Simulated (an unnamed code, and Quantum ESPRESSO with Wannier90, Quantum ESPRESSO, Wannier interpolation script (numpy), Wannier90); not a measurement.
# TaP in the unnamed code and in Quantum ESPRESSO with Wannier90

The same cell of TaP goes through two programs. Which numbers are robust?

Main program and level: unnamed code, and Quantum ESPRESSO with Wannier90; PBE, plane waves, spinors with spin–orbit coupling; Wannier interpolation.

This is a report of a sequence of runs, with most program output left out.

**1. Starting point**

The structure is tetragonal, space group I4_1md (No. 109). Conventional cell: a = 3.325 Å, b = 3.325 Å, c = 11.401 Å, α = 90.00°, β = 90.00°, γ = 90.00°. Ta has 6 P at 2.53 to 2.54 Å nearest. P has 6 Ta at 2.53 to 2.54 Å nearest. Farther neighbours are not listed.

The cell is taken from the Materials Project. The cell comes from a database of computed structures and need not be a phase that has been made.

**2. The state with spin–orbit coupling, the unnamed code**

A spin Hall current needs spin–orbit coupling here, so the states are spinors from the start. The run fixes the density and the energy scale for the windows of the Wannier step. A path through the zone is solved too, as a test for the model.

Contents of input.yaml:

```yaml
crystal:
  lattice:
    - [-1.6624996, 1.6624996, 5.70069652]
    - [1.6624996, -1.6624996, 5.70069652]
    - [1.6624996, 1.6624996, -5.70069652]
  atoms:
    - { symbol: Ta, position: [0.74958442, 0.24958442, 0.5] }
    - { symbol: Ta, position: [0.99958442, 0.99958442, 0.0] }
    - { symbol: P, position: [0.16641757, 0.66641757, 0.5] }
    - { symbol: P, position: [0.41641757, 0.41641757, 0.0] }
kpoints:
  mp_grid: { grid: [7, 7, 7] }
  band_path:
    path:
      - [0.0, 0.0, 0.0]
      - [0.0, 0.0, 0.5]
      - [0.25, 0.25, 0.25]
      - [0.0, 0.5, 0.0]
      - [0.0, 0.0, 0.0]
      - [0.5, 0.5, -0.5]
    npoints: 15
scf:
  occupations: { method: fermi_dirac, width: 0.05 }
  n_extra_bands: 34
  max_iter: 120
hamiltonian:
  xc: pbe
magnetization:
  noncollinear: true
  spin_orbit: true
output:
  write_bands: true
  eigenvalues: true
checkpoint:
  write: ck
```

Launch:

```
$ dft run input.yaml --threads 4 --pin off --max-ram 9216MiB --backend cpu --events-out ev --progress --plain --runs-dir out
```

Wall time 20 s (4 threads of Arm Neoverse V2, shared host); peak memory 0.78 GiB; 80 s of CPU time.

Numbers from this step:

```
Fermi energy                      : 16.06 eV
gap, the smaller of mesh and path : 0.014 eV
```

The run, held to time reversal, converged; its Fermi energy lies at 16.06 eV on this program's zero.

**3. The Wannier set**

Hall sums need up to millions of k-points, far too many to solve directly. Wannier functions carry the Hamiltonian from a coarse mesh to any point. States in the frozen window are kept exactly on the mesh, and the wide outer window gives the s and p orbitals states to project on.

Trial orbitals: Ta 6s, Ta 6p, Ta 5d, P 3s and P 3p (52 spinor functions). The windows are counted from the Fermi energy of the run before: outer to 39.6 eV above it, frozen to 2.0 eV.

input.yaml, the sections that differ from step 2:

```yaml
kpoints:
  mp_grid: { grid: [7, 7, 7] }
checkpoint:
  read: ck
output:
  wannier:
    kmesh: [5, 5, 5]
    projections:
      - { species: Ta, l: s, shell: 6 }
      - { species: Ta, l: p, shell: 6 }
      - { species: Ta, l: d, shell: 5 }
      - { species: P, l: s, shell: 3 }
      - { species: P, l: p, shell: 3 }
    seedname: w
    disentanglement:
      window: [2.18, 55.65]
      frozen_window: [2.18, 18.06]
      conv_tol: 1.0e-07
      mix: 1.0
    minimise: true
    conv_tol: 1.0e-05
    max_iter: 1500
    write_tb: true
# crystal, scf, hamiltonian, magnetization: as in step 2
```

Elapsed: 2.9 min, on 4 threads; peak memory 2.2 GiB.

Numbers from this step:

| Property | Result |
| --- | --- |
| gauge-invariant spread | 48.15 Å² |
| total spread | 59.79 Å² |
| line searches of the spread | 89 |
| subspace iterations | 941 |
| mean miss of frozen states between mesh points | 0.008373 eV |

The run warns that some states missed the solver's threshold; the test on the path below shows whether that reached the model.

**4. Interpolation on dense meshes**

The spin Berry curvature peaks sharply where spin–orbit coupling splits states near the Fermi energy, so the sum is repeated on finer meshes, and a temperature smooths the occupation step.

A script picks the subspace from the projections, lowers the spread by a short descent, and takes spin and orbital operators from the orthonormalised projections. Pairs of states closer than 0.02 eV are damped in the spin and orbital sums (the key broadening serves the optics alone). Meshes are rounded to multiples of the Wannier mesh, and the results are averaged over the point group, which imposes its zeros and equalities. The tops of the windows are set anew from the energies on the Wannier mesh. The key l_leaves_out drops the listed p shells from the orbital operator. 

Contents of berry.in:

```
seed = w
model = projections
fermi_energy = 16.06229
temperature = 300
threads = 4
electrons = 20
meshes = 15 15 15  35 35 35  55 55 55
reduce_mesh = true
outer_window = 2.18 55.53
frozen_window = 2.18 18.06
subspace_iterations = 15
spread_steps = 150
start = atomic
l_leaves_out = 3 4  # p shells of the metals
broadening = 0.05
plane = -0.5 -0.0 -0.5  1 0 0  0 0 1
plane_points = 61
node_window = 0.2
node_mesh = 10
bands_file = bands.tsv
path = 0 0 0  -0 0 0.5  0.25 0.25 0.25  -0 0.5 0  0 0 0  0.5 0.5 -0.5
check_window = 1.5
```

Launch:

```
$ python berry.py berry.in
```

Wall time 2.3 min (4 threads); peak memory 2 GiB; 4.5 min of CPU time.

The model follows the run's bands within 1.5 eV of the Fermi energy to 16 meV r.m.s. and 51 meV at worst, inside the 50 and 400 meV that were set as limits.

On the meshes from coarse to fine the spin Hall component z:xy at 300 K reads -525, -267 and -373 (hbar/e) S/cm. The last step changes it by about 28 %, so the sum is not converged.

T = 300 K, mesh [55, 55, 55]. Spin Hall conductivity against shift of the Fermi energy, zero at the neutral filling; values in (hbar/e) S/cm:

| shift of the Fermi energy (eV) | z:xy | x:yz | y:zx |
| --- | --- | --- | --- |
| -1.50 | -581 | 113 | 41.4 |
| -1.35 | -486 | -56.2 | 55.8 |
| -1.20 | -505 | -255 | -255 |
| -1.05 | -756 | -326 | -428 |
| -0.95 | -611 | -289 | -408 |
| -0.80 | -326 | -334 | -357 |
| -0.65 | -198 | -347 | -290 |
| -0.50 | -326 | -255 | -155 |
| -0.35 | -526 | -258 | -163 |
| -0.20 | -618 | -250 | -199 |
| -0.05 | -539 | -225 | -277 |
| 0.00 | -373 | -244 | -331 |
| 0.05 | -244 | -188 | -148 |
| 0.20 | -212 | -45.7 | 146 |
| 0.35 | -292 | -52.7 | 77.9 |
| 0.50 | -335 | 34.4 | -12.4 |
| 0.65 | -106 | 75.4 | -22.4 |
| 0.80 | 22.2 | 80.9 | -1.9 |
| 0.95 | 75.2 | 41.5 | 19.6 |
| 1.05 | 67.3 | -2.4 | 6.5 |
| 1.20 | 47.3 | -79.9 | -71.5 |
| 1.35 | 81.9 | -250 | -167 |
| 1.50 | 76.8 | -345 | -211 |

**5. SCF on spinors, Quantum ESPRESSO**

The second program starts from the same cell.

Contents of scf.in:

```
&control
  calculation = 'scf', prefix = 'w', outdir = './tmp', pseudo_dir = './pseudo'
/
&system
  ibrav = 0, nat = 4, ntyp = 2
  ecutwfc = 44
  occupations = 'smearing', smearing = 'fd', degauss = 0.003675
  nbnd = 71
  noncolin = .true., lspinorb = .true.
/
&electrons
  conv_thr = 1e-09, mixing_beta = 0.4, mixing_mode = 'plain', electron_maxstep = 100
/
CELL_PARAMETERS angstrom
 -1.66249960 1.66249960 5.70069652
 1.66249960 -1.66249960 5.70069652
 1.66249960 1.66249960 -5.70069652
ATOMIC_SPECIES
 Ta 1.0 Ta.upf
 P 1.0 P.upf
ATOMIC_POSITIONS crystal
 Ta 0.74958442 0.24958442 0.50000000
 Ta 0.99958442 0.99958442 0.00000000
 P 0.16641757 0.66641757 0.50000000
 P 0.41641757 0.41641757 0.00000000
K_POINTS automatic
 7 7 7 0 0 0
```

Launch:

```
$ OMP_NUM_THREADS=1 mpirun -n 4 pw.x -nk 4 -in scf.in > scf.out
```

Read from the output:

```yaml
fermi_energy: 15.95 eV
```

The run, held to time reversal, converged; its Fermi energy lies at 15.95 eV on this program's zero.

**6. States on the Wannier mesh**

This interface needs every point of a uniform mesh, without symmetry, and many empty states for the outer window.

Contents of nscf.in:

```
&control
  calculation = 'nscf', prefix = 'w', outdir = './tmp', pseudo_dir = './pseudo', verbosity = 'low'
/
&system
  ibrav = 0, nat = 4, ntyp = 2
  ecutwfc = 44
  occupations = 'smearing', smearing = 'fd', degauss = 0.003675
  nbnd = 122
  noncolin = .true., lspinorb = .true.
  nosym = .true., noinv = .true.
/
&electrons
  conv_thr = 1e-09, mixing_beta = 0.4, mixing_mode = 'plain', electron_maxstep = 100, diago_full_acc = .true.
/
CELL_PARAMETERS angstrom
 -1.66249960 1.66249960 5.70069652
 1.66249960 -1.66249960 5.70069652
 1.66249960 1.66249960 -5.70069652
ATOMIC_SPECIES
 Ta 1.0 Ta.upf
 P 1.0 P.upf
ATOMIC_POSITIONS crystal
 Ta 0.74958442 0.24958442 0.50000000
 Ta 0.99958442 0.99958442 0.00000000
 P 0.16641757 0.66641757 0.50000000
 P 0.41641757 0.41641757 0.00000000
K_POINTS crystal
125
 0.0000000000 0.0000000000 0.0000000000 0.00800000
 0.0000000000 0.0000000000 0.2000000000 0.00800000
 0.0000000000 0.0000000000 0.4000000000 0.00800000
 ... (the rest of the uniform mesh)
```

Launch:

```
$ OMP_NUM_THREADS=1 mpirun -n 4 pw.x -nk 4 -in nscf.in > nscf.out
```

**7. The interface to Wannier90**

Overlaps between neighbouring points give spreads and the position operator; the spin matrices serve the spin current.

Contents of pw2wan.in:

```
&inputpp
  outdir = './tmp', prefix = 'w', seedname = 'w'
  write_mmn = .true., write_amn = .true., write_spn = .true., spn_formatted = .true.
/
```

Launch:

```
$ OMP_NUM_THREADS=1 mpirun -n 4 pw2wannier90.x -in pw2wan.in > pw2wannier90.out
```

**8. Wannier90**

The subspace is chosen for smoothness across the zone with the frozen states kept; with no localisation steps the functions are the projections of the trial orbitals on that subspace.

Contents of w.win:

```
num_wann = 52
num_bands = 106
exclude_bands = 1-16
dis_win_max = 47.62
dis_froz_max = 17.95
dis_num_iter = 100
dis_conv_tol = 1e-7
dis_mix_ratio = 0.8
num_iter = 0
conv_tol = 1e-6
conv_window = 4
num_print_cycles = 50
guiding_centres = true
spinors = true
spn_formatted = true
write_u_matrices = true
begin projections
f=0.749584,0.249584,0.500000:s;p;d
f=0.999584,0.999584,0.000000:s;p;d
f=0.166418,0.666418,0.500000:s;p
f=0.416418,0.416418,0.000000:s;p
end projections
begin unit_cell_cart
ang
 -1.66249960 1.66249960 5.70069652
 1.66249960 -1.66249960 5.70069652
 1.66249960 1.66249960 -5.70069652
end unit_cell_cart
begin atoms_frac
Ta 0.74958442 0.24958442 0.50000000
Ta 0.99958442 0.99958442 0.00000000
P 0.16641757 0.66641757 0.50000000
P 0.41641757 0.41641757 0.00000000
end atoms_frac
mp_grid = 5 5 5
begin kpoints
 0.0000000000 0.0000000000 0.0000000000
 0.0000000000 0.0000000000 0.2000000000
 0.0000000000 0.0000000000 0.4000000000
 ... (the rest of the uniform mesh)
end kpoints
```

Launch:

```
$ OMP_NUM_THREADS=1 mpirun -n 4 wannier90.x w > wannier90.out
```

Wannier90's subspace iteration was stopped at its cap, which is common practice; the check of the interpolation is the first test of the model.

Numbers from this step:

```yaml
gauge_invariant_spread: 52.45 Å²
diagonal_spread: 0.04278 Å²
off_diagonal_spread: 39.93 Å²
total_spread: 92.42 Å²
```

Interpolated by postw90 (geninterp) along a path through the zone, the model misses the run's bands near the Fermi energy by 12 meV r.m.s. (31 meV at most).

**9. Berry-phase sums**

The same sums are made on Wannier90's model.

A script takes Wannier90's subspace and gauge as they are, with no iterations of its own, and reads the exact spin matrices. Pairs of states closer than 0.02 eV are damped in the spin and orbital sums (the key broadening serves the optics alone). Meshes are rounded to multiples of the Wannier mesh, and the results are averaged over the point group, which imposes its zeros and equalities. 

Contents of berry.in:

```
seed = w
model = wannier90
reduce_mesh = true
fermi_energy = 15.95015
temperature = 300
threads = 4
electrons = 20
meshes = 15 15 15  35 35 35  55 55 55
outer_window = 2.01 47.62
frozen_window = 2.01 17.95
broadening = 0.1
plane = -0.5 -0.0 -0.5  1 0 0  0 0 1
plane_points = 61
node_window = 0.2
node_mesh = 10
```

Launch:

```
$ python berry.py berry.in
```

Wall time 75 s (4 threads); peak memory 1.1 GiB; 3.3 min of CPU time.

The model follows the run's bands within 1.5 eV of the Fermi energy to 12 meV r.m.s. and 31 meV at worst, inside the 50 and 400 meV that were set as limits.

On the meshes from coarse to fine the spin Hall component z:xy at 300 K reads -511, -231 and -332 (hbar/e) S/cm. The last step changes it by about 31 %, so the sum is not converged.

**10. Side by side**

Potentials: PAW in the unnamed code, norm-conserving in Quantum ESPRESSO. Cutoffs 420 and 598.7 eV, self-consistent meshes 7×7×7 and 7×7×7, smearing 0.05 and 0.05 eV.

| quantity | unnamed code | Quantum ESPRESSO |
| --- | --- | --- |
| spin Hall conductivity ((hbar/e) S/cm) | -373 | -332 |
| miss along the path near the Fermi energy, r.m.s. (eV) | 0.01643 | 0.0122 |

The runs together, line z:xy. The spin Hall conductivity, z:xy by shift of the Fermi energy, zero at the neutral filling; values in (hbar/e) S/cm:

| shift of the Fermi energy (eV) | unnamed code | Quantum ESPRESSO |
| --- | --- | --- |
| -1.50 | -581 | -589 |
| -1.40 | -501 | -493 |
| -1.30 | -490 | -497 |
| -1.20 | -505 | -534 |
| -1.10 | -709 | -727 |
| -1.00 | -704 | -718 |
| -0.90 | -548 | -580 |
| -0.80 | -326 | -348 |
| -0.65 | -198 | -225 |
| -0.55 | -274 | -300 |
| -0.45 | -380 | -412 |
| -0.35 | -526 | -565 |
| -0.25 | -625 | -644 |
| -0.15 | -613 | -630 |
| -0.05 | -539 | -531 |
| 0.00 | -373 | -332 |
| 0.05 | -244 | -236 |
| 0.15 | -204 | -219 |
| 0.25 | -234 | -248 |
| 0.35 | -292 | -315 |
| 0.45 | -336 | -363 |
| 0.55 | -273 | -294 |
| 0.65 | -106 | -127 |
| 0.80 | 22.2 | 4.4 |
| 0.90 | 61.6 | 44.3 |
| 1.00 | 78.4 | 62.6 |
| 1.10 | 52 | 37.3 |
| 1.20 | 47.3 | 39.5 |
| 1.30 | 65.3 | 60.7 |
| 1.40 | 91.3 | 78.4 |
| 1.50 | 76.8 | 66.1 |

**11. What came out**

- spin Hall conductivity, the unnamed code: -373 (hbar/e) S/cm
- spin Hall conductivity, Quantum ESPRESSO: -332 (hbar/e) S/cm

The spin Hall conductivities, -373 and -332, differ by 11 % of the larger, which lies inside the last mesh step of the sums (106), so no difference between the programs is shown. In doubt for the unnamed code: the spin Hall value (not converged in the mesh). In doubt for Quantum ESPRESSO: the spin Hall value (not converged in the mesh). Over the scan the two curves (z:xy) lie furthest apart at a shift of 0.00 eV (-373 against -332), which is 5.2 % of the larger curve's peak; it is a single point of the scan and may be an artefact of the mesh. Both models are summed by one script on like meshes, so this tests the states and the Wannier functions, not the sum. The spin operators differ too: projected for the unnamed code, exact for Quantum ESPRESSO. Only the intrinsic part is computed; wherever there are carriers, scattering adds side-jump and skew parts of either sign. The cell comes from a database of computed structures and need not be a phase that has been made.

[Logs and program files are shortened in this print: banners, set-up blocks, solver, clock and traceback lines can be left out without a mark of their own.]

[Logs are printed without paths, hosts, clocks, repeated set-up lines and the standing remarks that a program may print on its own settings, such as how far it seeks lower states.]

[Hosts, paths, dates, database ids (printed as entryN), source tags and the programs' standing remarks are cut or masked in the printed files.]

[Where a cell is said to come from a database of computed structures, the database is the Materials Project.]

[Lattice constants of own cells that a recipe calls measured were typed without a cited source.]

[This study's Quantum ESPRESSO runs used version 7.5.]
